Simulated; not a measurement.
**PbO (model structure): what the settings do to the optical spectrum**

Aim: to see which settings the spectrum of PbO (model structure) depends on, and what each costs. The structure is a model built here, which may or may not match a known phase.

Method: DFT, PBE, plane-wave PAW, default files, scalar-relativistic, independent-particle optical response without local fields.

## Step 1: Set-up

The cell holds 4 atoms: 2 Pb and 2 O. Cell: a = 3.990 Å, b = 3.990 Å, c = 28.598 Å, α = 90.0°, β = 90.0°, γ = 90.0°. All Sn replaced by Pb in a single layer of SnO. Vacuum lies along c. The height across the vacuum is the one that the program set for its solve, not the one typed.

## Step 2: Relaxation

The structure was built or cut out here, so it is relaxed before any spectrum is computed.

This step: DFT, PBE, plane-wave PAW, default files, scalar-relativistic, relaxation.

Input file input.yaml:

```yaml
crystal:
  lattice:
    - [3.99017188, 0.0, 0.0]
    - [-0.00128858, 3.99017168, 0.0]
    - [0.0, 0.0, 18.32770384]
  atoms:
    - { symbol: Pb, position: [0.0, 0.0, 0.43454613] }
    - { symbol: Pb, position: [0.5, 0.5, 0.56545387] }
    - { symbol: O, position: [0.498491, 0.001509, 0.5] }
    - { symbol: O, position: [0.998491, 0.501509, 0.5] }
  periodic: [true, true, false]
kpoints:
  mp_grid: { grid: [7, 7, 1] }
scf:
  occupations: { method: fermi_dirac, width: 0.05 }
hamiltonian:
  xc: pbe
  pseudopotentials: { kind: paw }
output:
  forces: true
  stress: true
relax:
  f_tol: 0.02
  max_steps: 50
  cell: {}
```

Started as:

```console
$ dft run input.yaml --threads 4 --pin off --max-ram 8192MiB --backend cpu --events-out ev --progress --plain --runs-dir out
```

Numbers of over 12 decimals in the logs are rounded to 6 here.

The log of the run:

```text
[...]
cell:  # Å, volume = 468.8630 Å³
    - [4.049035, 0.000659993, 0.0]
    - [-0.000647596, 4.049035, 0.0]
    - [0.0, 0.0, 28.598477]
  atoms:
    - { symbol: Pb, position: [-0.000748775, 0.000748775, 0.278648] }
    - { symbol: Pb, position: [0.499251, 0.500749, 0.362215] }
    - { symbol: O, position: [0.499240, 0.000760225, 0.320431] }
    - { symbol: O, position: [0.999240, 0.500760, 0.320431] }
[key lines of the parts left out:]
SCF converged after 6 iterations
Free energy (F): -24947.090668 eV
Fermi energy:    -3.238375 eV
P = ½ c Tr σ = 0.0101 N/m
```

Run time: 13 s. Hardware: 4 threads of Intel Xeon 6975P-C (Granite Rapids), shared host; peak memory 0.92 GiB; 47 s of CPU time.

With the open boundary the program solves in a cell lengthened to 28.6 Å along the normal; volumes below are of that cell.

Relaxation path:

```csv
step,energy less that of the first step (eV),largest force component (eV/Å),volume (Å³)
1,0.0000,0.2839,455.33
2,-0.0067,0.2764,461.92
3,-0.0127,0.0323,466.06
4,-0.0125,0.0075,467.79
5*,-0.0174,0.0075,467.79
6,-0.0171,0.0002,468.86
7*,-0.0175,0.0002,468.86
```

Relaxation steps marked * repeat the geometry before them on a plane-wave basis chosen anew for their cell, so energy and pressure can jump there.

Forces are held to the 4 operations that the run works with; a distortion that breaks them can't arise in this run.

```csv
cell as run,before,after,change
a (Å),3.990,4.049,+1.5 %
b (Å),3.990,4.049,+1.5 %
γ (°),90.02,90.00,-0.0 %
```

The relaxed structure:

```xyz
4
Lattice="4.0490 0.0007 0.0000 -0.0006 4.0490 0.0000 0.0000 0.0000 28.5985" Properties=species:S:1:pos:R:3
Pb   -0.0030    0.0030    7.9689
Pb    2.0212    2.0279   10.3588
O     2.0214    0.0034    9.1639
O     4.0456    2.0283    9.1639
```

The relaxation ends with a largest force component of 1.9e-4 eV/Å.

## Step 3: Spectrum

The spectrum is a sum over vertical transitions between filled and empty bands at the fixed density, so many empty bands are needed.

This step: DFT, PBE, plane-wave PAW, default files, scalar-relativistic, independent-particle optical response without local fields.

Input file input.yaml:

```yaml
crystal:
  lattice:
    - [4.049035144, 0.0006599935, 0.0]
    - [-0.0006475958, 4.049035146, 0.0]
    - [0.0, 0.0, 17.39]
  atoms:
    - { symbol: Pb, position: [-0.0007487753, 0.0007487753, 0.4312860252] }
    - { symbol: Pb, position: [0.4992512247, 0.5007487753, 0.5687139748] }
    - { symbol: O, position: [0.4992397753, 0.0007602247, 0.5] }
    - { symbol: O, position: [0.9992397753, 0.5007602247, 0.5] }
kpoints:
  mp_grid: { grid: [7, 7, 1] }
scf:
  occupations: { method: fixed }
hamiltonian:
  xc: pbe
  pseudopotentials: { kind: paw }
output:
  optics:
    e_range: [0, 15]
    de: 0.05
    sigma: 0.1
    nscf_kmesh: { grid: [12, 12, 1] }
    bands: { spectra_wanted_up_to: 15 }
```

The log of the run:

```text
[...]
Crystal: 4 atoms, lattice volume = 285.104 Å³
Basis set: ecut = 420 eV, 5587 PW (Γ)
Bands: 24, of which v1, the nominal top of the filled ones, is band 20 counted from 1 (19 counted from 0)
[...]
k-points: 10 of 49
[...]
SCF 1 converged in 9 iterations: F = -24947.090651 eV  dr2 = 9.84e-12
[...]
SCF converged after 9 iterations
Free energy (F): -24947.090651 eV
[...]
Fermi energy:    -1.007063 eV
[...]
(head of the table of spectra)
# eps_inf(xx yy zz) = 2.538385 2.538385 2.229659
# eps_inf_bands = all
# eps_inf_summed_bands(xx yy zz) = 2.478910 2.478910 2.166709
# eps_inf_completed(xx yy zz) = 2.538385 2.538385 2.229659
# k_sum = mesh_cells
# eps2_relative_error = 0.0012
# eps_inf_relative_error = 0.0042
# f_sum_n_eff(xx yy zz) = 21.584615 21.584615 21.115296 of n_electrons = 40.000000
# f_sum_n_eff_momentum_only(xx yy zz) = 15.645562 15.645562 15.417640
# n_bands = 81
# n_bands_set_by = photon_energy
# valid_up_to_ev = 20.920736
# evaluated_top_ev = 41.700000
# all_electron_strengths = true
# band_completion = completed
# lanczos_steps = 8
# wanted_up_to_ev = 15.000000
# change_inside_cells = 0.0008 (estimated)
```

Elapsed: 14 s, on 4 threads; peak memory 1.5 GiB; 52 s of CPU time.

Numbers from this step:

```
static polarisability along x                         : 2.129 Å
onset (0.5 % absorbance, or the direct gap if higher) : 3.428 eV
strongest absorbance peak                             : 4.456 eV
peak absorbance                                       : 14.96 %
least direct gap on the mesh                          : 2.501 eV
bands summed                                          : 81
spectra valid up to                                   : 20.92 eV
program's estimate of the k-sum error in Im epsilon   : 0.12 %
electrons in the f-sum                                : 21.58
```

The absorbance of the free sheet, E ∥ x or y has structure finer than the step of the table below, so its rows give means over 0.5 eV, whole bins alone (the curve runs from 0 to 15 eV). Peaks (eV: height): 4.15: 14.1, 4.45: 14.9, 5.05: 8.78, 5.60: 10.7, 6.30: 12.4, 7.10: 10.5, 8.35: 7.42.

Absorbance of the free sheet, E ∥ x or y against photon energy; means over each step:

photon energy (eV), absorbance of the free sheet, E ∥ x or y (%) and a bar:
```
      2.5        0.0 
      3.0        0.0 
      3.5        3.3 #########
      4.0       11.1 ##############################
      4.5       10.7 #############################
      5.0        7.3 ####################
      5.5        8.7 ########################
      6.0        9.6 ##########################
      6.5       10.8 #############################
      7.0        9.8 ###########################
      7.5        7.9 #####################
      8.0        4.8 #############
      8.5        5.5 ###############
      9.0        3.5 #########
      9.5        5.8 ################
     10.0        5.1 ##############
     10.5        5.2 ##############
     11.0        4.8 #############
     11.5        3.5 #########
     12.0        3.8 ##########
     12.5        3.4 #########
     13.0        3.7 ##########
     13.5        3.5 #########
     14.0        4.3 ############
     14.5        4.1 ###########
```

## Step 4: Line width, 0.3 eV

Only the lines' width or shape changes, not the transitions.

input.yaml, as its differences from that of step 3:

```diff
@@ -21,3 +21,3 @@
     de: 0.05
-    sigma: 0.1
+    sigma: 0.3
     nscf_kmesh: { grid: [12, 12, 1] }
```

The log of the run:

```text
[...]
Crystal: 4 atoms, lattice volume = 285.104 Å³
Basis set: ecut = 420 eV, 5587 PW (Γ)
Bands: 24, of which v1, the nominal top of the filled ones, is band 20 counted from 1 (19 counted from 0)
[...]
k-points: 10 of 49
[...]
SCF 1 converged in 9 iterations: F = -24947.090651 eV  dr2 = 9.84e-12
[...]
SCF converged after 9 iterations
Free energy (F): -24947.090651 eV
[...]
Fermi energy:    -1.007063 eV
[...]
(head of the table of spectra)
# eps_inf(xx yy zz) = 2.540859 2.540859 2.231414
# eps_inf_bands = all
# eps_inf_summed_bands(xx yy zz) = 2.484144 2.484144 2.171614
# eps_inf_completed(xx yy zz) = 2.540859 2.540859 2.231414
# k_sum = mesh_cells
# eps2_relative_error = 0.0077
# eps_inf_relative_error = 0.0042
# f_sum_n_eff(xx yy zz) = 22.350171 22.350171 21.870268 of n_electrons = 40.000000
# f_sum_n_eff_momentum_only(xx yy zz) = 16.020558 16.020558 15.807736
# n_bands = 85
# n_bands_set_by = photon_energy
# valid_up_to_ev = 21.541544
# evaluated_top_ev = 43.600000
# all_electron_strengths = true
# band_completion = completed
# lanczos_steps = 8
# wanted_up_to_ev = 15.000000
# change_inside_cells = 0.0009 (estimated)
```

It took 13 s on 4 threads; peak memory 1.4 GiB; 51 s of CPU time.

Read-outs, printed or worked out from the files:

| Item | Value |
| --- | --- |
| static polarisability along x | 2.132 Å |
| onset (0.5 % absorbance, or the direct gap if higher) | 3.214 eV |
| strongest absorbance peak | 4.259 eV |
| peak absorbance | 12.25 % |
| bands summed | 85 |
| spectra valid up to | 21.54 eV |
| program's estimate of the k-sum error in Im epsilon | 0.77 % |
| electrons in the f-sum | 22.35 |

The absorbance of the free sheet has structure finer than the step of the table below, so its rows give means over 0.5 eV, whole bins alone (the curve runs from 0 to 15 eV). Peaks (eV: height): base run 4.15: 14.1, 4.45: 14.9, 5.05: 8.78, 5.60: 10.7, 6.30: 12.4, 7.10: 10.5, 8.35: 7.42; line width, 0.3 eV 4.25: 12.2, 6.35: 11.1, 9.65: 6.05.

The runs together. The absorbance of the free sheet by photon energy; means over each step:

```csv
photon energy (eV),base run (%),"line width, 0.3 eV (%)"
2.5,9.9e-5,9.1e-4
3.0,0.0138,0.142
3.5,3.26,3.58
4.0,11.1,10.4
4.5,10.7,10.7
5.0,7.26,7.60
5.5,8.70,8.61
6.0,9.63,9.95
6.5,10.8,10.6
7.0,9.85,9.71
7.5,7.91,7.83
8.0,4.79,5.37
8.5,5.54,5.21
9.0,3.46,3.80
9.5,5.82,5.42
10.0,5.08,5.29
10.5,5.21,5.15
11.0,4.82,4.81
11.5,3.50,3.69
12.0,3.76,3.63
12.5,3.40,3.48
13.0,3.66,3.59
13.5,3.50,3.63
14.0,4.26,4.16
14.5,4.08,4.16
```

The static polarisability stays at 2.13 Å, the least direct gap stays at 2.50 eV, the onset goes from 3.43 to 3.21 eV and the strongest peak goes from 4.46 to 4.26 eV, at about the same cost.

## Step 5: Functional r2SCAN

r2SCAN is a meta-GGA; through the kinetic-energy density it tends to open gaps somewhat over a GGA.

This step: DFT, r2SCAN, plane-wave PAW, default files, scalar-relativistic, independent-particle optical response without local fields.

input.yaml, as its differences from that of step 4:

```diff
@@ -15,3 +15,3 @@
 hamiltonian:
-  xc: pbe
+  xc: r2scan
   pseudopotentials: { kind: paw }
@@ -21,3 +21,3 @@
     de: 0.05
-    sigma: 0.3
+    sigma: 0.1
     nscf_kmesh: { grid: [12, 12, 1] }
```

The log of the run:

```text
[...]
Crystal: 4 atoms, lattice volume = 285.104 Å³
Basis set: ecut = 500 eV, 7311 PW (Γ), exchange–correlation on 120×120×512 points (64 copies of the dense FFT grid, shifted against one another)
Bands: 24, of which v1, the nominal top of the filled ones, is band 20 counted from 1 (19 counted from 0)
[...]
k-points: 10 of 49
[...]
SCF 1 converged in 10 iterations: F = -24978.500739 eV  dr2 = 9.52e-13
[...]
SCF converged after 10 iterations
Free energy (F): -24978.500739 eV
[...]
Fermi energy:    -1.258659 eV
[...]
(head of the table of spectra)
# eps_inf(xx yy zz) = 2.343287 2.343287 2.073287
# eps_inf_bands = all
# eps_inf_summed_bands(xx yy zz) = 2.283742 2.283742 2.010107
# eps_inf_completed(xx yy zz) = 2.343287 2.343287 2.073287
# k_sum = mesh_cells
# eps2_relative_error = 0.0014
# eps_inf_relative_error = 0.0041
# f_sum_n_eff(xx yy zz) = 21.933229 21.933229 21.388211 of n_electrons = 40.000000
# f_sum_n_eff_momentum_only(xx yy zz) = 14.604339 14.604339 14.333595
# n_bands = 79
# n_bands_set_by = photon_energy
# valid_up_to_ev = 21.434501
# evaluated_top_ev = 43.200000
# all_electron_strengths = true
# band_completion = completed
# lanczos_steps = 9
# wanted_up_to_ev = 15.000000
# change_inside_cells = 0.0008 (estimated)
```

The job ended after 30 s (4 threads; peak memory 2.1 GiB; 1.9 min of CPU time).

Numbers from this step:

* static polarisability along x: 1.859 Å
* onset (0.5 % absorbance, or the direct gap if higher): 3.914 eV
* strongest absorbance peak: 4.920 eV
* peak absorbance: 15.86 %
* least direct gap on the mesh: 2.965 eV
* bands summed: 79
* spectra valid up to: 21.43 eV
* program's estimate of the k-sum error in Im epsilon: 0.14 %
* electrons in the f-sum: 21.93

The absorbance of the free sheet has structure finer than the step of the table below, so its rows give means over 0.5 eV, whole bins alone (the curve runs from 0 to 15 eV). Peaks (eV: height): base run 4.15: 14.1, 4.45: 14.9, 5.05: 8.78, 5.60: 10.7, 6.30: 12.4, 7.10: 10.5, 8.35: 7.42; functional r2SCAN 4.55: 14.7, 4.90: 15.7, 6.05: 11.4, 6.85: 13.1, 7.65: 11.0, 9.00: 6.54, 10.05: 8.30.

The runs together. Absorbance of the free sheet against photon energy; means over each step:

```csv
photon energy (eV),base run (%),functional r2SCAN (%)
2.5,9.9e-5,0
3.0,0.0138,7.7e-5
3.5,3.26,0.0106
4.0,11.1,3.39
4.5,10.7,12.2
5.0,7.26,10.7
5.5,8.70,6.65
6.0,9.63,8.99
6.5,10.8,8.78
7.0,9.85,11.6
7.5,7.91,10.1
8.0,4.79,9.13
8.5,5.54,4.78
9.0,3.46,5.29
9.5,5.82,3.40
10.0,5.08,6.52
10.5,5.21,5.26
11.0,4.82,4.72
11.5,3.50,4.75
12.0,3.76,3.74
12.5,3.40,3.68
13.0,3.66,3.54
13.5,3.50,3.15
14.0,4.26,3.53
14.5,4.08,3.72
```

The static polarisability goes from 2.13 to 1.86 Å, the least direct gap goes from 2.50 to 2.97 eV, the onset goes from 3.43 to 3.91 eV and the strongest peak goes from 4.46 to 4.92 eV, at 2.2 times the base run's time.

## Step 6: The ladder

Times are for 4 threads of Intel Xeon 6975P-C (Granite Rapids), shared host. The runs compared:

```csv
no.,run,static polarisability along x (Å),"onset (0.5 % absorbance, or the direct gap if higher) (eV)",least direct gap on the mesh (eV),strongest absorbance peak (eV),time,memory (GiB)
1,spectrum,2.129,3.428,2.501,4.456,14 s,1.5
2,"line width, 0.3 eV",2.132,3.214,2.501,4.259,13 s,1.4
3,functional r2SCAN,1.859,3.914,2.965,4.920,30 s,2.1
```

## Step 7: Summary of results

| Quantity | Value |
| --- | --- |
| static polarisability along x | 2.13 Å |
| onset (0.5 % absorbance, or the direct gap if higher) | 3.43 eV |
| strongest absorbance peak | 4.46 eV |
| peak absorbance | 15.0 % |

**Reading.** The static polarisability moves most in “functional r2SCAN” (-13 %). It changes by under 1 % in “line width, 0.3 eV”. The absorbance passes 0.5 % only at 3.43 eV, 0.93 eV above the least direct gap: the lowest transitions are weak or forbidden for this polarisation, or few states take part. Across the runs of step 6 the static polarisability along x runs from 1.86 Å (functional r2SCAN) to 2.13 Å (line width, 0.3 eV), while the wall time spans a factor of 2.2. Excitons and phonon-assisted transitions are missing, and so are local fields; PBE gaps are as a rule too small, which pulls the onset down and the polarisability up, while the missing spin-orbit coupling works the other way with such heavy atoms. In the base run ε includes the program's bounded estimate of what the bands above those summed add. Spin-orbit coupling is left out although heavy atoms are present. In the base run the cell is 17.4 Å high, and the in-plane polarisability is (ε − 1) times that height over 4π; a run in another cell uses its own height.

[Logs are printed without paths, hosts, clocks, repeated set-up lines and the standing remarks that a program may print on its own settings, such as how far it seeks lower states.]

[Hosts, paths, dates, database ids (printed as entryN), source tags and the programs' standing remarks are cut or masked in the printed files.]
